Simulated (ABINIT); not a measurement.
# Beyond one shot: CsBH4 (F-43m), part 3 of 3

Aim: iterate the self-energy on CsBH4 (F-43m) and follow the gap from cycle to cycle.

ABINIT 10.8.3; LDA and many-body steps on it, plane waves. Known limits of the many-body steps: not at the basis limit; no spin-orbit coupling; coarse k mesh.

So far. Step 11 (Self-consistent COHSEX, cycle 3): Against the cycle before, the gap moves by +0.071 eV.

## 13. Screening, 2×2×2 mesh, 48 bands, screening to 87.1 eV

This step: RPA screening on LDA from quasiparticle energies and orbitals, plane waves, norm-conserving pseudopotentials.

run.abi

```
acell 3*1.0 Angstrom
rprim 
  0.000000000000 3.665985860000 3.665985860000
  3.665985860000 0.000000000000 3.665985860000
  3.665985860000 3.665985860000 0.000000000000
ntypat 3
znucl 55 5 1
natom 6
typat 1 2 3 3 3 3
xred 
  0.000000000000 0.000000000000 0.000000000000
  0.500000000000 0.500000000000 0.500000000000
  0.596621622500 0.596621622500 0.596621622500
  0.210135132500 0.596621622500 0.596621622500
  0.596621622500 0.596621622500 0.210135132500
  0.596621622500 0.210135132500 0.596621622500
pp_dirpath "pseudos"
pseudos "Cs.upf, B.upf, H.upf"
ecut 34
ngkpt 2 2 2
nshiftk 1
shiftk 0 0 0
kptopt 1
chksymbreak 0
istwfk *1
occopt 1
irdwfk 1
optdriver 3
nband 48
ecuteps 3.2
inclvkb 2
awtr 1
symchi 1
gwcalctyp 27
nfreqre 1
nfreqim 0
irdqps 1
nqptdm 2
qptdm 
  0.5000000000 0.0000000000 0.0000000000
  0.5000000000 0.5000000000 0.0000000000
indata_prefix "in"
outdata_prefix "out"
tmpdata_prefix "tmp"
```

mrgscr.stdin

```
2
merged
q0_SCR
out_SCR
1
```

Command:

```
$ OMP_NUM_THREADS=1 mpirun -n 4 abinit run.abi > log; mrgscr < mrgscr.stdin
```

Numbers of over 12 decimals in the logs are rounded to 6 here.

Log:

```text
.Version 10.8.3 of ABINIT. v10.8.2 released Aug 2026.

 Symmetries : space group F-4 3 m (#216); Bravais cF (face-center cubic)
[... echo of the input left out ...]
== DATASET  1 ==================================================================
-   mpi_nproc: 4, omp_nthreads: 1 (-1 if OMP is not activated)

--- !DatasetInfo
iteration_state: {dtset: 1, }
dimensions: {natom: 6, nkpt: 3, mband: 48, nsppol: 1, nspinor: 1, nspden: 1, mpw: 6346, }
cutoff_energies: {ecut:  34.0, pawecutdg:  -1.0, }
[...]
q-point number  2        q = ( 0.500000, 0.500000, 0.000000) [r.l.u.]
--------------------------------------------------------------------------------
[... chi0 elements left out ...]
  Average fulfillment of the sum rule on Im[epsilon] for q-point    3 :     85.69  [%]

== END DATASET(S) ==============================================================
================================================================================

 -outvars: echo values of variables after computation  --------
           etotal      0.0000000000E+00
            nband          48
             nkpt           3
          spgroup         216
 [... the other variables as echoed above ...]

 Calculation completed.
```

Elapsed: 3.5 s, on 4 MPI ranks of Arm Neoverse V1, shared host; peak memory 0.41 GiB; 14 s of CPU time.

Numbers from this step:

```
plasma frequency                    : 14.96 eV
plane waves in the screening matrix : 169
```

This screening reads the quasiparticle levels of the cycle before.

## 14. Self-consistent COHSEX, cycle 4

This step: self-consistent COHSEX on LDA, plane waves, norm-conserving pseudopotentials.

Edit run.abi of step 13 so:

```diff
@@ -27,16 +27,19 @@
 irdwfk 1
-optdriver 3
+optdriver 4
 nband 48
-ecuteps 3.2
-inclvkb 2
-awtr 1
-symchi 1
 gwcalctyp 27
-nfreqre 1
-nfreqim 0
-irdqps 1
-nqptdm 2
-qptdm 
+ecutsigx 34
+symsigma 0
+nkptgw 3
+kptgw 
+  0.0000000000 0.0000000000 0.0000000000
   0.5000000000 0.0000000000 0.0000000000
   0.5000000000 0.5000000000 0.0000000000
+bdgw 
+  1 15
+  1 15
+  1 15
+ecuteps 3.2
+irdscr 1
+irdqps 1
 indata_prefix "in"
```

Command:

```
$ OMP_NUM_THREADS=1 mpirun -n 4 abinit run.abi > log
```

Log:

```text
.Version 10.8.3 of ABINIT. v10.8.2 released Aug 2026.

 Symmetries : space group F-4 3 m (#216); Bravais cF (face-center cubic)
[... echo of the input left out ...]
== DATASET  1 ==================================================================
-   mpi_nproc: 4, omp_nthreads: 1 (-1 if OMP is not activated)

--- !DatasetInfo
iteration_state: {dtset: 1, }
dimensions: {natom: 6, nkpt: 3, mband: 48, nsppol: 1, nspinor: 1, nspden: 1, mpw: 6346, }
cutoff_energies: {ecut:  34.0, pawecutdg:  -1.0, }
[...]
Convergence of QP corrections
 >>>>> For spin  1 <<<<<
.  kptgw no:  1; Maximum DeltaE = (   0.009   0.000) for band index:  9
.  kptgw no:  2; Maximum DeltaE = (   0.009   0.000) for band index: 10
.  kptgw no:  3; Maximum DeltaE = (   0.008  -0.000) for band index: 11

== END DATASET(S) ==============================================================
================================================================================

 -outvars: echo values of variables after computation  --------
           etotal      0.0000000000E+00
            nband          48
             nkpt           3
          spgroup         216
 [... the other variables as echoed above ...]

 Calculation completed.
```

Run time: 6.7 s. Hardware: 4 MPI ranks; peak memory 0.86 GiB.

Numbers from this step:

- quasiparticle gap on the points computed: 9.783 eV
- gap of the density functional on the mesh: 5.297 eV
- k of the valence top: 0.5, 0.5, 0
- k of the conduction bottom: 0.5, 0.5, 0
- least direct quasiparticle gap on the computed points: 9.783 eV

Against the cycle before, the gap moves by +0.005 eV.

## 15. The runs together

Times are wall times on 4 MPI ranks of Arm Neoverse V1, shared host, good to a factor of about two. A run's time includes the screening step that it read.

| run | mesh | bands | screening cutoff (eV) | DFT gap (eV) | gap on the mesh (eV) | direct (eV) | ε∞ used | time |
| --- | --- | --- | --- | --- | --- | --- | --- | --- |
| G0W0 | 2×2×2 | 48 | 87.1 | 5.297 | 7.943 | 7.943 | 2.36 | 8.7 s |
| self-consistent COHSEX, cycle 1 | 2×2×2 | 48 | 87.1 | 5.297 | 9.246 | 9.246 | 2.36 | 11 s |
| self-consistent COHSEX, cycle 2 | 2×2×2 | 48 | 87.1 | 5.297 | 9.707 | 9.707 | 1.99 | 14 s |
| self-consistent COHSEX, cycle 3 | 2×2×2 | 48 | 87.1 | 5.297 | 9.778 | 9.778 | 1.96 | 15 s |
| self-consistent COHSEX, cycle 4 | 2×2×2 | 48 | 87.1 | 5.297 | 9.783 | 9.783 | 1.96 | 14 s |

## 16. Results

| Item | Value |
| --- | --- |
| G0W0 | 7.943 eV |
| self-consistent COHSEX, cycle 1 | 9.246 eV |
| self-consistent COHSEX, cycle 2 | 9.707 eV |
| self-consistent COHSEX, cycle 3 | 9.778 eV |
| self-consistent COHSEX, cycle 4 | 9.783 eV |
| known limits | not at the basis limit; no spin-orbit coupling; coarse k mesh |

In words: Only the bands that the input lists are updated; the others, empty or deep, keep the functional's energies or take a rigid shift. Self-consistent COHSEX ends at 9.78 eV, +1.84 eV from G0W0, after 4 cycles that took 50 s beside the first screening; the last moved the gap by 0.005 eV. Bands and cutoff are finite, so the gap is not at the basis limit. The miss can reach some tenths of an eV and take either sign; the mesh is an error of its own. In the G0W0 runs levels were corrected at 2 k points alone, so a gap called «on the mesh» is the least over those, and an edge elsewhere would be missed. The 2×2×2 mesh is coarse for this cell, which bears on the long-range parts of exchange and screening. In the updated screening the q = 0 part is built from Kohn-Sham bands under a rigid shift, the other q from the quasiparticle levels. The many-body steps are scalar-relativistic: spin-orbit coupling is not in them.

[Paths, hosts, dates, memory and timing lines, banners, echoed tables and standing remarks are left out of the program output.]

[Logs are printed without paths, hosts, clocks, repeated set-up lines and the standing remarks that a program may print on its own settings, such as how far it seeks lower states.]

[Runs of the session that timed out or met a known fault of the program may be left out.]

[Hosts, paths, dates, database ids (printed as entryN), source tags and the programs' standing remarks are cut or masked in the printed files.]

[G0W0 gaps are taken among the corrected bands and points alone; a level outside them can change the order at an edge.]

[Where the unnamed code stands beside ABINIT at settings called matched, ABINIT's density can come from a denser mesh and the files from another edition; pairs whose starting gaps differed by over 0.03 eV were left out, so agreement reads better than it is.]
